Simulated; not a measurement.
# Direct or indirect: AlP (F-43m)

Space group F-43m (No. 216). a = 5.451 Å, b = 5.451 Å, c = 5.451 Å, α = 90.00°, β = 90.00°, γ = 90.00°
```json
{"atom": "P", "site": "4c", "symmetry": "-43m", "x": "0.2500", "y": "0.2500", "z": "0.2500"}
{"atom": "Al", "site": "4a", "symmetry": "-43m", "x": "0.0000", "y": "0.0000", "z": "0.0000"}
```

Method: PBE, independent particles, without spin-orbit coupling, line width 0.1 eV (Gaussian). The band structure gives a fundamental gap of 1.57 eV. The spectrum of vertical transitions near the edge:

```
E (eV)  Im ε, E ∥ xyz
  1.08           0.00
  1.26           0.00
  1.44           0.00
  1.62           0.00
  1.80           0.00
  1.98           0.00
  2.16           0.00
  2.34           0.00
  2.52           0.00
  2.70           0.00
  2.88           0.00
  3.06           0.00
  3.24           0.01
  3.42           0.27
  3.60           2.44
  3.78           9.63
  3.96          15.69
  4.14          21.27
  4.32          29.67
  4.50          39.62
  4.68          31.03
```

Q: Is the gap direct or indirect, and about where do vertical transitions set in?

A: Indirect, by the band path, whose least direct gap is 3.35 eV. The curves fit this: they stay near zero above 1.57 eV and rise only from about 3.3 eV, though a forbidden direct transition would look alike. Lines are broadened by 0.1 eV, which spreads the edge, and phonons, which would give weak absorption from the fundamental gap up, are left out.

Measured cost of the runs behind these results (PBE, AlP, 2 atoms, k-mesh 7×7×7, cutoff 420 eV), all on 4 threads of Intel Xeon Platinum 8375C at 2.90GHz (Ice Lake), shared host:

| run | dense mesh | wall time |
| --- | --- | --- |
| SCF and bands | – | 0.55 s |
| SCF and optical response | 8×8×8 | 2.2 s |

[Logs are printed without paths, hosts, clocks, repeated set-up lines and the standing remarks that a program may print on its own settings, such as how far it seeks lower states.]
